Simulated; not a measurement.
# Collinear magnetic orders of GdIn, part 2 of 2

Wanted: the moments of GdIn and the energy of each order that was tried.

Plane-wave spin-polarised DFT; first run at PBEsol with U = 6 eV on Gd f; each input names its own settings.

So far, largest site moment (μB): step 2 (start 1: ferro +) 7.22; step 3 (run 2 (antiferro q=(1/2,1/2,1/2) +−)) 7.16; step 4 (run 3 (antiferro q=(0,0,1/2) +−)) 7.26; step 5 (order 4, typed as antiferro q=(0,1/2,0) +−) 7.29.

In doubt: couplings from runs with rigid moments are approximate, which bears on exchange couplings and what follows from them.

**6. Run 5 (antiferro q=(0,1/2,1/2) +−)**

Level of this step: PBEsol with U = 6 eV on Gd f; plane-wave spin-polarised DFT, collinear, default PAW files, self-consistent single point.

This order needs a doubled cell of 4 atoms.

This run holds the same structure in another cell (c 3.640 → 5.284 Å, α 90.0 → 43.5°).

input.yaml reads:

```yaml
crystal:
  lattice:
    - [3.83, 0.0, 0.0]
    - [0.0, 7.66, 0.0]
    - [0.0, 3.83, 3.64]
  atoms:
    - { symbol: Gd, position: [0.0, 0.0, 0.0], spin: 7.0 }
    - { symbol: Gd, position: [0.0, 0.5, 0.0], spin: -7.0 }
    - { symbol: In, position: [0.5, 0.0, 0.5] }
    - { symbol: In, position: [0.5, 0.5, 0.5] }
magnetization:
  spin_polarized: true
kpoints:
  mp_grid: { grid: [12, 6, 12] }
hamiltonian:
  xc: pbesol
  hubbard: { sites: [{ species: Gd, l: f, u_eff: 6.0 }] }
scf:
  occupations: { method: fermi_dirac, width: 0.1 }
  lower_state_search: "off"
checkpoint:
  write: ground.run
  compress: false
  write_wavefunctions: false
  write_every: 100000
```

Command:

```
$ dft run input.yaml --threads 2 --pin off --max-ram 5120MiB --backend cpu --events-out ev --progress --plain --runs-dir out
```

Numbers of over 12 decimals in the logs are rounded to 6 here.

The program printed:

```text
[...]
Crystal: 4 atoms, lattice volume = 106.790 Å³
Basis set: ecut = 420 eV, 2085 PW (Γ)
Bands: 46, of which v1, the nominal top of the filled ones, is band 31 counted from 1 (30 counted from 0)
Symmetry: 8 space group operations
[...]
k-points: 175 of 864
[...]
Starting moments: Σ|m| = 14 μB on 2 of 4 sites
[...]
Per-site moments (μB) at R_I (Å): [(7.204786, 1.345967), (-7.204786, 1.345967), (-5.312624931298374e-16, 1.345967), (3.053017256717657e-16, 1.345967)]
Free energy (F): -29508.590911 eV
[...]
Internal energy: -29508.520323 eV  (E = F + TS)
E sigma→0 (E₀):  -29508.555617 eV
Entropy (-TS):   -0.070589 eV (-17.647 meV/atom)
Fermi energy:    12.783948 eV
[...]
Occupation matrices written to <dir>
[key lines of the parts left out:]
SCF converged after 17 iterations
Magnetization: 0.0000 μB (31.0000 up, 31.0000 down)
```

Elapsed: 58 s, on 2 threads of Arm Neoverse V1, shared host; peak memory 1.5 GiB.

The run ends antiferromagnetic, with moments up to 7.20 μB, 1.61 meV an atom above the first run in free energy.

**7. Start 6: antiferro q=(1/2,1/2,0) +−**

The cell is doubled to 4 atoms to hold this order.

This run holds the same structure in another cell (a 3.830 → 7.660 Å, b 7.660 → 5.416 Å, c 5.284 → 3.640 Å, α 43.5 → 90.0°, γ 90.0 → 45.0°).

input.yaml, the sections that differ from step 6:

```yaml
crystal:
  lattice:
    - [7.66, 0.0, 0.0]
    - [3.83, 3.83, 0.0]
    - [0.0, 0.0, 3.64]
  atoms:
    - { symbol: Gd, position: [0.0, 0.0, 0.0], spin: 7.0 }
    - { symbol: Gd, position: [0.5, 0.0, 0.0], spin: -7.0 }
    - { symbol: In, position: [0.0, 0.5, 0.5] }
    - { symbol: In, position: [0.5, 0.5, 0.5] }
kpoints:
  mp_grid: { grid: [6, 12, 12] }
# magnetization, hamiltonian, scf, checkpoint: as in step 6
```

The program printed:

```text
[...]
Crystal: 4 atoms, lattice volume = 106.790 Å³
Basis set: ecut = 420 eV, 2073 PW (Γ)
Bands: 46, of which v1, the nominal top of the filled ones, is band 31 counted from 1 (30 counted from 0)
Symmetry: 16 space group operations
[...]
k-points: 112 of 864
[...]
Starting moments: Σ|m| = 14 μB on 2 of 4 sites
[...]
Per-site moments (μB) at R_I (Å): [(7.253368, 1.345967), (-7.253368, 1.345967), (2.0942979125940757e-15, 1.345967), (-2.0259408151947143e-15, 1.345967)]
Free energy (F): -29508.619217 eV
[...]
Internal energy: -29508.552122 eV  (E = F + TS)
E sigma→0 (E₀):  -29508.585669 eV
Entropy (-TS):   -0.067095 eV (-16.774 meV/atom)
Fermi energy:    12.778861 eV
[...]
Occupation matrices written to <dir>
[key lines of the parts left out:]
SCF converged after 13 iterations
Magnetization: 0.0000 μB (31.0000 up, 31.0000 down)
```

The job ended after 27 s (2 threads; peak memory 1.1 GiB).

The run ends antiferromagnetic, with moments up to 7.25 μB, 5.47 meV an atom below the first run in free energy.

**8. Ranking**

Lowest of the starts tried; no proof of the ground state. Ranking, by row:

| typed order | final state | order kept | energy over the lowest (meV an atom) | energy (meV a magnetic atom) | largest moment (μB) | net moment (μB a cell) | atoms |
| --- | --- | --- | --- | --- | --- | --- | --- |
| antiferro q=(0,1/2,0) +- | antiferromagnetic | yes | 0 | 0 | 7.287 | 0 | 4 |
| antiferro q=(0,0,1/2) +- | antiferromagnetic | yes | 4.667 | 9.335 | 7.259 | 0 | 4 |
| antiferro q=(1/2,1/2,0) +- | antiferromagnetic | yes | 8.115 | 16.23 | 7.253 | 0 | 4 |
| ferro + | ferromagnetic | yes | 13.58 | 27.16 | 7.215 | 7.351 | 2 |
| antiferro q=(0,1/2,1/2) +- | antiferromagnetic | yes | 15.19 | 30.38 | 7.205 | 0 | 4 |
| antiferro q=(1/2,1/2,1/2) +- | antiferromagnetic | yes | 19.29 | 38.58 | 7.163 | 0 | 4 |

**9. Do the couplings give these energies?**

Couplings from a run on the lowest state (rigid moments), the nearest shells, then any above a tenth of the largest J:

| pair | distance (Å) | mean J (meV) | range within the shell (meV) |
| --- | --- | --- | --- |
| Gd–Gd | 3.64 | 7.98 | 0 |
| Gd–Gd | 3.83 | 1.65 | 2.5 |
| Gd–Gd | 5.28 | -0.928 | 0.25 |
| Gd–Gd | 5.42 | -0.943 | 0 |
| Gd–Gd | 6.53 | -0.705 | 0 |
| Gd–Gd | 7.28 | 0.407 | 0 |
| Gd–Gd | 7.66 | 0.126 | 0.098 |
| Gd–Gd | 8.23 | -0.157 | 0 |

With E = −Σ J e·e over ordered pairs, summed pair by pair out to 11.49 Å, the orders cost (meV a magnetic atom):

| typed order | self-consistent | from the couplings |
| --- | --- | --- |
| antiferro q=(0,1/2,0) +- | 0.0 | 0.0 |
| antiferro q=(0,0,1/2) +- | 9.3 | 32.1 |
| antiferro q=(1/2,1/2,0) +- | 16.2 | 21.4 |
| ferro + | 27.2 | 27.3 |
| antiferro q=(0,1/2,1/2) +- | 30.4 | 44.3 |
| antiferro q=(1/2,1/2,1/2) +- | 38.6 | 55.2 |

**10. What came out**

```yaml
lowest_state_found: antiferromagnetic (typed antiferro q=(0,1/2,0) +−)
largest_site_moment_in_that_state: 7.29 μB
net_moment_a_cell_in_that_state: 0 μB
next_state: antiferromagnetic, 9.33 meV a magnetic atom higher
```

What this shows: Of the runs that finished, the antiferromagnetic state from the start «antiferro q=(0,1/2,0) +−» lies lowest, with moments up to 7.29 μB, 9.3 meV a magnetic atom below the next, another antiferromagnetic state. The moments on Gd change by no more than 2 % between the orders, so they keep their size. The couplings rank the orders otherwise than the self-consistent runs; why was not tested.

**Limits.** Only free energies at a smearing of 0.1 eV are compared; with states at the Fermi level the differences shift at zero width. Only 6 distinct end states were reached, which is no proof of the ground state: further patterns and wavevectors are not in the ranking. The cell is a database entry; whether it is the phase that this substance takes at low temperature was not checked, so the results belong to this structure alone. The program's own search for lower states was off in the run that this rests on. The 4f shell is half filled, so it carries no orbital moment to first order.

[Logs and program files are shortened in this print: banners, set-up blocks, solver, clock and traceback lines can be left out without a mark of their own.]

[Logs are printed without paths, hosts, clocks, repeated set-up lines and the standing remarks that a program may print on its own settings, such as how far it seeks lower states.]

[Hosts, paths, dates, database ids (printed as entryN), source tags and the programs' standing remarks are cut or masked in the printed files.]

[Where a cell is said to come from a database of computed structures, the database is the Materials Project.]
